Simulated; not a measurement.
# The vacancy V_O in TiO2 (Pbcn) at charge +1, part 2 of 3

One charge state (+1) of a vacancy in TiO2 (Pbcn), run in a cell of 96 host atoms with 1 O taken out.

Plane-wave PAW DFT, r2SCAN and PBEsol; relaxation and single points of a defect supercell at fixed charge in a uniform background.

So far: The structure; Relaxation, r2SCAN.

### Step 3. Levels and charges at this geometry

Level of this step: plane-wave PAW DFT, r2SCAN; single point of a charged defect supercell on the structure relaxed with r2SCAN; PAW set soft_1.

The relaxed structure is kept and the sampling changed to a 2×2×2 shifted mesh. This run also reports how far each state near the gap is spread, and the spin density at the nuclei.

The sampling is now a 2×2×2 shifted mesh.

Input file qp1_M1.point/input.yaml:

```yaml
crystal:
  checkpoint: "../qp1_M1.relax.run"
  host: checkpoint
total_charge: 1
basis:
  ecutwfc: 500
  xc_grid: 2
hamiltonian:
  xc: r2scan
  pseudopotentials: { kind: paw, paw: { folder: soft_1 } }
kpoints:
  mp_grid: { grid: [2, 2, 2], shift: [0.5, 0.5, 0.5] }
magnetization:
  spin_polarized: true
  initial_magnetization: 1
  spin_locking: { lock_magnetization: hard }
scf:
  occupations: { method: fermi_dirac, width: 0.01 }
  max_iter: 100
output:
  forces: true
  eigenvalues: true
  charged_corrections:
    epsilon: [8.12, 6.56, 7.66]
    static_epsilon: [96.87, 32.6, 88.33]
    defect_position: [0.385565, 0.559081, 0.540417]
  eigenstates: { localisation: true }
  populations: true
  efg: {}
  band_densities: [{ bands: [v1, v1] }, { bands: [c1, c1] }]
  write_density: true
  write_potential: true
  volumetric_format: npy
checkpoint:
  read: "../qp1_M1.relax.run"
  write: "../qp1_M1.point.run"
  compress: false
  write_wavefunctions: false
  write_every: 100000
```

On the command line:

```
> dft run input.yaml --threads 8 --pin off --max-ram 15073MiB --backend cpu --events-out ev --progress --plain --runs-dir out
```

Numbers of over 12 decimals in the logs are rounded to 6 here.

Log:

```text
[...]
crystal.checkpoint: the structure is that of <dir>, a `relax` run, at its step 11: its result, under r2scan at a charge of 1 e; 95 atoms read, 0 with a starting moment; crystal.structure_sha256 for this input is
[...]
Crystal: 95 atoms, lattice volume = 981.528 Å³
Basis set: ecut = 500 eV, 24899 PW (Γ), exchange–correlation on 144×162×144 points (8 copies of the dense FFT grid, shifted against one another)
Bands: 476, of which v1, the nominal top of the filled ones, is band 381 counted from 1 (380 counted from 0)
Symmetry: 1 space group operations
[...]
k-points: 4 of 8 (time reversal used)
[...]
Stability of the state it starts from, as read at its close in the collinear treatment: not read, because the mixer in use, unlike msr1, does not test its closes by its own steps (another_mixer); its run was given moments
Starting moments: Σ|m| = 1 μB on 95 of 95 sites; this step starts from the density that it was given
[...]
SCF iter  10: F=-116121.717303 eV  HF=-116121.717303 eV  |F-HF|=2.01e-9  |Δ(HF+E_count)|=   6.19e-8  Δρ=8.31e-7 (↑8.17e-7 ↓8.31e-7)  dr2=2.41e-8  dr2_τ=3.82e-10  dr2_m=1.45e-10  M=1.000 μB ∫|m|=1.174 μB  ethr=1.31e-11  ⟨swp⟩=7.9  Hψ=18167  notcnv=0
SCF 1 converged in 10 iterations: F = -116121.717303 eV  dr2 = 2.41e-8
[...]
this state was not tested for a lower state beside it, because the mixer in use, unlike msr1, does not test its closes by its own steps (another_mixer; see scf.mixing.algorithm and scf.lower_state_search)
SCF converged after 10 iterations
Magnetization: 1.0000 μB (381.0000 up, 380.0000 down)
Absolute magnetization: 1.1743 μB (∫|ρ↑−ρ↓|, with the PAW one-centre terms)
[...]
Per-site moments (μB) at R_I (Å): [(0.020200, 0.768206), (0.00769889, 0.762601), (0.00180563, 0.770853), [... 92 left out ...]
Free energy (F): -116121.717303 eV
[...]
Internal energy: -116121.717303 eV  (E = F + TS)
E sigma→0 (E₀):  -116121.717303 eV
Fermi energy:    11.420744 (↑ 11.422025, ↓ 9.999769) eV
[...]
--- Forces (eV/Å), atoms counted from 1 ---
  atom   1  Ti    -0.00781531    -0.01250699    -0.00570303
  atom   2  Ti    -0.00487903     0.01042893     0.00449940
  [... 4 atoms left out ...]
  atom   7  O      0.00688715     0.01509045     0.01555657
  [... 9 atoms left out ...]
  atom  17  O     -0.00494223     0.00825565     0.00061730
  [... 1 atom left out ...]
  atom  19  O     -0.00178825     0.00551266     0.00187960
  [... 16 atoms left out ...]
  atom  36  O     -0.01133527    -0.00585448    -0.01722051
  [... 2 atoms left out ...]
  atom  39  Ti    -0.00027272    -0.03593606    -0.00733014
  [... 1 atom left out ...]
  atom  41  O     -0.00267351     0.02747561    -0.01534697
  [... 11 atoms left out ...]
  atom  53  O     -0.00875102     0.00501238     0.01306765
  [... 7 atoms left out ...]
  atom  61  Ti     0.03199099    -0.01337305     0.00639374
  [... 13 atoms left out ...]
  atom  75  Ti    -0.01508928     0.04201598     0.00536674
  [... 17 atoms left out ...]
  atom  93  O     -0.01356998    -0.02104954    -0.00741838
  [... 2 atoms left out ...]
  max |Σ_I F_I| component: 1.57e-3 eV/Å
--- PAW observables at the nuclei: V_zz in 10²¹ V/m², potentials from the cell's mean, atoms counted from 1 ---
  [... 12 lines on atoms farther from the defect left out ...]
  atom   7  O  V_zz =    -3.394167   η = 0.2474   by run symmetry: allowed
            electrostatic potential = -625.000251 V   contact ρ = 2156.152838 e/Å³   contact ρ_s (e/Å³): all electrons +0.008107, valence +0.013615
  [... 18 lines on atoms farther from the defect left out ...]
  atom  17  O  V_zz =    -2.931754   η = 0.7099   by run symmetry: allowed
[...]
atom  19  O  V_zz =    -2.570358   η = 0.5172   by run symmetry: allowed
[...]
atom  36  O  V_zz =    -2.094590   η = 0.9644   by run symmetry: allowed
[...]
atom  39  Ti V_zz =    +8.847493   η = 0.1875   by run symmetry: allowed
[...]
atom  41  O  V_zz =    -2.057467   η = 0.8227   by run symmetry: allowed
[...]
atom  53  O  V_zz =    -3.876396   η = 0.5889   by run symmetry: allowed
[...]
atom  61  Ti V_zz =    +5.586802   η = 0.1376   by run symmetry: allowed
[...]
atom  75  Ti V_zz =    +5.492584   η = 0.1530   by run symmetry: allowed
[...]
atom  93  O  V_zz =    -2.485714   η = 0.6661   by run symmetry: allowed
[...]
F Makov-Payne    = n/a  (the rows are of the electrons' constant alone; dft place-levels tells what screens the charge)
[...]
--- Band table (eV; the first three rows and the last of 8) ---
[...]
[... further k-points left out ...]
--- Löwdin populations: 95 sites ---
  site symbol       q [e]    m [muB]
     0     Ti     10.5202     0.0371
     1     Ti     10.4976     0.0121
  [... 4 atoms left out ...]
     6      O      6.7074    -0.0006
  [... 9 atoms left out ...]
    16      O      6.7138    -0.0024
  [... 1 atom left out ...]
    18      O      6.7117    -0.0024
  [... 16 atoms left out ...]
    35      O      6.7153    -0.0022
  [... 2 atoms left out ...]
    38     Ti     10.5634     0.0657
  [... 1 atom left out ...]
    40      O      6.7272     0.0007
  [... 11 atoms left out ...]
    52      O      6.7224    -0.0054
  [... 7 atoms left out ...]
    60     Ti     10.5563     0.1318
  [... 13 atoms left out ...]
    74     Ti     10.6249     0.4748
  [... 17 atoms left out ...]
    92      O      6.7224     0.0051
  [... 2 atoms left out ...]
  spilling = 0.003237 (of n_electrons = 761.000000)
--- Band densities, each state counted as filled ---
  window                                       electrons  max residual (eV)  cut levels
  bands: [v1, v1]                    1.000000 + 1.000000             1.7e-4           0
  bands: [c1, c1]                    1.000000 + 1.000000             2.0e-4           0
```

Run time: 5.6 min. Hardware: 8 threads of Arm Neoverse V2, shared host; peak memory 9.5 GiB.

Under r2SCAN at a 2×2×2 shifted mesh the largest force component on this structure is 0.04 eV/Å.

From eigenstates.tsv, first k-point; energies on the run's zero. The participation number counts the atoms that a state is spread over, of 95; bands count from 0.

| spin | band | energy (eV) | occupation | participation | largest share on | share |
| --- | --- | --- | --- | --- | --- | --- |
| down | 374 | 8.237 | 1.00 | 44.2 | O82 | 0.06 |
| down | 375 | 8.248 | 1.00 | 37.9 | O33 | 0.06 |
| down | 376 | 8.278 | 1.00 | 49.7 | O35 | 0.04 |
| down | 377 | 8.291 | 1.00 | 39.9 | O30 | 0.07 |
| down | 378 | 8.302 | 1.00 | 43.6 | O17 | 0.05 |
| down | 379 | 8.371 | 1.00 | 58.1 | O65 | 0.03 |
| down | 380 | 11.638 | 0.00 | 35.4 | Ti39 | 0.07 |
| down | 381 | 11.665 | 0.00 | 33.3 | Ti72 | 0.06 |
| down | 382 | 11.675 | 0.00 | 37.3 | Ti38 | 0.07 |
| down | 383 | 11.689 | 0.00 | 33.5 | Ti51 | 0.08 |
| down | 384 | 11.705 | 0.00 | 33.9 | Ti85 | 0.08 |
| up | 375 | 8.249 | 1.00 | 38.7 | O33 | 0.06 |
| up | 376 | 8.278 | 1.00 | 49.3 | O35 | 0.04 |
| up | 377 | 8.291 | 1.00 | 41.4 | O30 | 0.07 |
| up | 378 | 8.302 | 1.00 | 45.8 | O17 | 0.05 |
| up | 379 | 8.372 | 1.00 | 58.0 | O65 | 0.03 |
| up | 380 | 11.226 | 1.00 | 6.5 | Ti75 | 0.36 |
| up | 381 | 11.624 | 0.00 | 28.7 | Ti39 | 0.10 |
| up | 382 | 11.655 | 0.00 | 31.6 | Ti38 | 0.09 |
| up | 383 | 11.666 | 0.00 | 35.0 | Ti51 | 0.06 |
| up | 384 | 11.683 | 0.00 | 40.2 | Ti4 | 0.04 |
| up | 385 | 11.698 | 0.00 | 39.3 | Ti38 | 0.06 |

Under r2SCAN at the first k-point of a 2×2×2 shifted mesh, the highest filled state is spin up, spread over 7 of 95 atoms, and the lowest empty one, 0.40 eV above it, is spin up, spread over 29 of 95 atoms.

Löwdin populations of the atoms near the centre, and their excess over far atoms of the same element, which can also hold differences between inequivalent host sites (the log counts sites from 0):

| atom | distance from the centre (Å) | electrons | excess |
| --- | --- | --- | --- |
| Ti75 | 2.14 | 10.625 | 0.126 |
| Ti61 | 2.23 | 10.556 | 0.057 |
| Ti39 | 2.26 | 10.563 | 0.065 |
| O93 | 2.53 | 6.722 | 0.020 |
| O53 | 2.54 | 6.722 | 0.020 |
| O19 | 2.69 | 6.712 | 0.010 |
| O41 | 2.69 | 6.727 | 0.025 |
| O17 | 2.73 | 6.714 | 0.012 |

The largest moments in the atoms' spheres: Ti75 0.26, Ti61 0.06, Ti74 0.03, Ti49 0.03, Ti39 0.02, Ti60 0.02 μB.

Contact couplings A = (2/3) μ0 ge μB gN μN ρs / (2S h), for each element's most abundant magnetic isotope:

| atom | isotope | distance from the centre (Å) | contact spin density (e/Å³) | A (MHz) |
| --- | --- | --- | --- | --- |
| O67 | 17O | 4.01 | 0.105 | -9.4 |
| Ti75 | 47Ti | 2.14 | 0.226 | -8.4 |
| O93 | 17O | 2.53 | 0.0713 | -6.4 |
| Ti39 | 47Ti | 2.26 | 0.0967 | -3.6 |
| O41 | 17O | 2.69 | 0.0337 | -3.0 |
| O83 | 17O | 2.82 | -0.0328 | 2.9 |
| O6 | 17O | 2.86 | 0.0322 | -2.9 |
| O44 | 17O | 4.03 | 0.0313 | -2.8 |
| O53 | 17O | 2.54 | 0.0278 | -2.5 |
| Ti74 | 47Ti | 5.45 | -0.0533 | 2.0 |

Spin density in the ac plane at fractional y = 0.559, through the centre, with atoms of Ti and O within 0.45 Å of it.

Ten even steps from '_' (-0.01 e/Å³) to '@' (0.22 e/Å³), each cell a mean:
```
__________________________________________________
__________________________________________________
__________________________________________________
__________________________..______________________
__________________________________________________
__________________________________________________
__________________________________________________
____________________________..____________________
__________________________________________________
__________________......__________________________
________________..........________________________
________________....::::::..______________________
________________....::==--..______________________
__________________..--##%%::______________________
__________________..::**@@++::____________________
______________________..++@@--____________________
________________________..::______________________
__________________________________________________
__________________________________________________
__________________________________________________
__________________________________________________
__________________________________________________
__________________________________________________
__________________________________________________
```
Columns run along a (9.1 Å), rows up along c (9.8 Å). Atoms in or near the plane, at fractional coordinates: Ti at (0.00, 0.37), O at (0.11, 0.21), O at (0.39, 0.04), Ti at (0.00, 0.88), O at (0.11, 0.71), Ti at (0.51, 0.36), O at (0.62, 0.20), O at (0.89, 0.04), Ti at (0.50, 0.87), O at (0.60, 0.70), O at (0.88, 0.54).

Electrostatic potential energy in the ac plane at fractional y = 0.559, through the centre, with atoms of Ti and O within 0.45 Å of it. With pseudopotentials it is smooth inside the atoms' cores, unlike the true potential.

Ten even steps from '_' (-33 eV) to '@' (15 eV), each cell a mean:
```
**##%%@@@@@@@@@@%%****##****%%@@@@@@@@@@@@##******
..::**%%@@@@@@@@@@%%**--..::++%%@@@@@@@@@@@@%%++..
____==%%@@@@@@@@@@%%==______::##@@@@@@@@@@@@##::__
__..++%%@@@@@@@@@@%%++..____--##@@@@@@@@@@@@##--__
--++##%%@@@@@@@@@@@@##==----**%%@@@@@@@@@@@@%%**==
%%**----##@@@@@@@@@@@@%%####++==##@@@@@@@@@@@@%%%%
@@==____--@@@@@@@@@@@@@@@@**..__::%%@@@@@@@@@@@@@@
@@++....==@@@@@@@@@@@@@@@@##..__::##%%%%%%@@@@@@@@
@@@@####%%@@@@@@@@@@@@@@@@@@**++##%%%%%%%%%%@@@@@@
@@@@@@@@@@@@@@@@@@@@@@@@@@@@@@@@@@%%%%%%%%++--**@@
@@@@@@@@@@@@@@@@@@@@@@@@@@@@@@@@@@@@%%%%**..__::##
%%@@@@@@@@@@@@@@@@@@@@@@@@@@@@@@@@@@@@@@##::__::##
**##%%@@@@@@@@@@@@@@@@%%####%%@@@@@@@@@@@@##******
..--**@@@@@@@@@@@@@@%%++----++%%@@@@@@@@@@@@%%==..
__..++%%@@@@@@@@@@%%**::____::**%%@@@@@@@@@@##::__
__..++%%@@@@@@@@@@@@**::____..++%%@@@@@@@@@@##--__
--++##%%@@@@@@@@@@@@%%==::::==##@@@@@@@@@@@@%%**--
##**----**@@@@@@@@@@@@%%****++==++%%@@@@@@@@@@%%%%
@@==____--%%@@@@@@@@@@@@@@%%::__..++@@@@@@@@@@@@@@
@@**....==%%%%%%@@@@@@@@@@%%--__..++%%%%@@@@@@@@@@
@@@@####%%%%##%%%%@@@@@@@@@@%%++**%%%%%%%%@@@@@@@@
@@@@@@@@%%%%%%%%##====%%@@@@@@@@@@%%%%%%%%++--**@@
@@@@@@@@@@@@%%%%--____==@@@@@@@@@@@@@@@@**..__..##
%%@@@@@@@@@@@@@@==__..++%%@@@@@@@@@@@@@@##::__::##
```
Columns run along a (9.1 Å; values clipped at the 3rd and 97th percentile), rows up along c (9.8 Å). Atoms in or near the plane, at fractional coordinates: Ti at (0.00, 0.37), O at (0.11, 0.21), O at (0.39, 0.04), Ti at (0.00, 0.88), O at (0.11, 0.71), Ti at (0.51, 0.36), O at (0.62, 0.20), O at (0.89, 0.04), Ti at (0.50, 0.87), O at (0.60, 0.70), O at (0.88, 0.54).

[end of part 2 of 3]

[Logs are printed without paths, hosts, clocks, repeated set-up lines and the standing remarks that a program may print on its own settings, such as how far it seeks lower states.]

[Hosts, paths, dates, database ids (printed as entryN), source tags and the programs' standing remarks are cut or masked in the printed files.]

[A defect's name tells the site on which it was built; relaxed atoms can leave that site.]

[For some hosts the program warned that the k-mesh of the response run may be too coarse for force constants and the static dielectric constant; such warnings are not shown here.]
